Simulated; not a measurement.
# EuSnP: parallel and opposed starts, part 2 of 2

Wanted: the moments of EuSnP and the energy of each order that was tried.

Plane-wave spin-polarised DFT; first run at PBEsol with U = 6 eV on Eu f; each input names its own settings.

So far, largest site moment (μB): step 2 (order 1, typed as ferro ++) 6.84; step 3 (order 2, typed as antiferro +−) 6.84.

## Step 4: Start 3: antiferro q=(0,1/2,0) +−+− (continued)

Level of this step: PBEsol with U = 6 eV on Eu f; plane-wave spin-polarised DFT, collinear, default PAW files, self-consistent single point.

Site moment by atom:

```
atom  site moment (μB)
 Eu1              6.85
 Eu2             -6.85
 Eu3              6.85
 Eu4             -6.85
 Sn5             -0.01
 Sn6              0.01
 Sn7             -0.01
 Sn8              0.01
  P9             -0.01
 P10              0.01
 P11             -0.01
 P12              0.01
```

The run ends antiferromagnetic, with moments up to 6.85 μB, 0.222 meV an atom above the first run in free energy.

## Step 5: Order 4, typed as antiferro q=(1/2,1/2,0) +−+−

The density is converged from the given moments; the state reached depends on that start.

The cell is doubled to 12 atoms to hold this order.

This run holds the same structure in another cell (a 4.278 → 8.557 Å, b 8.557 → 6.050 Å, γ 90.0 → 45.0°).

The input, input.yaml:

```yaml
crystal:
  lattice:
    - [8.5566, 0.0, 0.0]
    - [4.2783, 4.2783, 0.0]
    - [0.0, 0.0, 8.762]
  atoms:
    - { symbol: Eu, position: [0.25, 0.0, 0.83066], spin: 7.0 }
    - { symbol: Eu, position: [0.75, 0.0, 0.83066], spin: -7.0 }
    - { symbol: Eu, position: [0.75, 0.5, 0.16934], spin: 7.0 }
    - { symbol: Eu, position: [0.25, 0.5, 0.16934], spin: -7.0 }
    - { symbol: Sn, position: [0.25, 0.0, 0.44808] }
    - { symbol: Sn, position: [0.75, 0.0, 0.44808] }
    - { symbol: Sn, position: [0.75, 0.5, 0.55192] }
    - { symbol: Sn, position: [0.25, 0.5, 0.55192] }
    - { symbol: P, position: [0.25, 0.0, 0.1681] }
    - { symbol: P, position: [0.75, 0.0, 0.1681] }
    - { symbol: P, position: [0.75, 0.5, 0.8319] }
    - { symbol: P, position: [0.25, 0.5, 0.8319] }
magnetization:
  spin_polarized: true
kpoints:
  mp_grid: { grid: [4, 8, 4] }
hamiltonian:
  xc: pbesol
  hubbard:
    sites: [{ species: Eu, l: f, u_eff: 6.0 }]
    projectors: ortho-atomic
scf:
  occupations: { method: fermi_dirac, width: 0.1 }
  lower_state_search: "off"
checkpoint:
  write: ground.run
  compress: false
  write_wavefunctions: false
  write_every: 100000
```

The run is started by

```
> dft run input.yaml --threads 4 --pin off --max-ram 8192MiB --backend cpu --events-out ev --progress --plain --runs-dir out
```

Numbers of over 12 decimals in the logs are rounded to 6 here.

What it wrote:

```text
[...]
Crystal: 12 atoms, lattice volume = 320.757 Å³
Basis set: ecut = 420 eV, 6265 PW (Γ)
Bands: 104, of which v1, the nominal top of the filled ones, is band 72 counted from 1 (71 counted from 0)
Symmetry: 8 space group operations
[...]
k-points: 39 of 128
[...]
Starting moments: Σ|m| = 28 μB on 4 of 12 sites
[...]
Free energy (F): -61425.373090 eV
[...]
Internal energy: -61425.256822 eV  (E = F + TS)
E sigma→0 (E₀):  -61425.314956 eV
Entropy (-TS):   -0.116268 eV (-9.689 meV/atom)
Fermi energy:    9.683791 eV
[...]
Occupation matrices written to <dir>
[key lines of the parts left out:]
SCF converged after 17 iterations
Magnetization: 0.0000 μB (72.0000 up, 72.0000 down)
```

The job ended after 41 s (4 threads of Arm Neoverse V2, shared host; peak memory 2.6 GiB; 2.7 min of CPU time).

The run ends antiferromagnetic, with moments up to 6.84 μB, 1.84 meV an atom above the first run in free energy.

## Step 6: Energies of the orders

Lowest of the starts tried; no proof of the ground state. Ranking, by row:

```
                 typed order        final state  order kept  energy over the lowest (meV an atom)  energy (meV a magnetic atom)  largest moment (μB)  net moment (μB a cell)  atoms
                    ferro ++      ferromagnetic         yes                                     0                             0                6.837                   13.88      6
  antiferro q=(0,1/2,0) +-+-  antiferromagnetic         yes                                 0.222                         0.667                6.846                       0     12
                antiferro +-  antiferromagnetic         yes                                 1.374                         4.123                6.837                       0      6
antiferro q=(1/2,1/2,0) +-+-  antiferromagnetic         yes                                 1.836                         5.507                6.838                       0     12
```

## Step 7: Against a Heisenberg model

Couplings from a run on the lowest state (constrained moments), the nearest shells, then any above a tenth of the largest J:

```
 pair  distance (Å)  mean J (meV)  range within the shell (meV)
Eu–Eu          4.24         0.658                             0
Eu–Eu          4.28         0.515                             0
Eu–Eu          6.05        -0.441                             0
Eu–Eu          6.54        0.0649                             0
Eu–Eu          7.39       -0.0194                             0
Eu–Eu          8.56       0.00102                             0
Eu–Eu          8.76        -0.104                             0
Eu–Eu          8.91       -0.0307                             0
```

With E = −Σ J e·e over ordered pairs, summed pair by pair out to 10.77 Å, the orders cost (meV a magnetic atom):

```
                 typed order  self-consistent  from the couplings
                    ferro ++              0.0                 0.0
  antiferro q=(0,1/2,0) +-+-              0.7                 1.1
                antiferro +-              4.1                 4.6
antiferro q=(1/2,1/2,0) +-+-              5.5                 6.1
```

## Step 8: Results

```json
{"lowest state found": "ferromagnetic (typed ferro ++)", "largest site moment in that state": "6.84 μB", "net moment a cell in that state": "13.9 μB", "next state": "antiferromagnetic, 0.667 meV a magnetic atom higher"}
```

**Reading.** Of the runs that finished, the ferromagnetic state from the start «ferro ++» lies lowest, with moments up to 6.84 μB, 0.67 meV a magnetic atom below the next, an antiferromagnetic state. The two lowest states lie so close that the mesh, the functional or spin–orbit coupling could swap them. The moments on Eu change by no more than 1 % between the orders, so they keep their size. A coupling run on the lowest state with moments reads a negative rotation (-1.7 meV a cell at q = (0.00, 0.20, 0.00) of its cell, a point of a coarse mesh), so another order, collinear or not, may lie lower; for orders in the ranking the self-consistent energies outweigh this reading. The couplings rank the orders as the self-consistent runs do; the largest miss is 0.636 meV, on an order at 5.51 meV. These are free energies at a smearing of 0.1 eV; extrapolated to zero width the step to the next state is 0.527 meV a magnetic atom.

To bear in mind: Only free energies at a smearing of 0.1 eV are compared; with states at the Fermi level the differences shift at zero width. Only 4 distinct end states were reached, which is no proof of the ground state: further patterns and wavevectors are not in the ranking. The cell is a database entry; whether it is the phase that this substance takes at low temperature was not checked, so the results belong to this structure alone. The program's own search for lower states was off in the run that this rests on. The 4f shell is half filled, so it carries no orbital moment to first order.

[Logs and program files are shortened in this print: banners, set-up blocks, solver, clock and traceback lines can be left out without a mark of their own.]

[Logs are printed without paths, hosts, clocks, repeated set-up lines and the standing remarks that a program may print on its own settings, such as how far it seeks lower states.]

[Hosts, paths, dates, database ids (printed as entryN), source tags and the programs' standing remarks are cut or masked in the printed files.]

[Where a cell is said to come from a database of computed structures, the database is the Materials Project.]
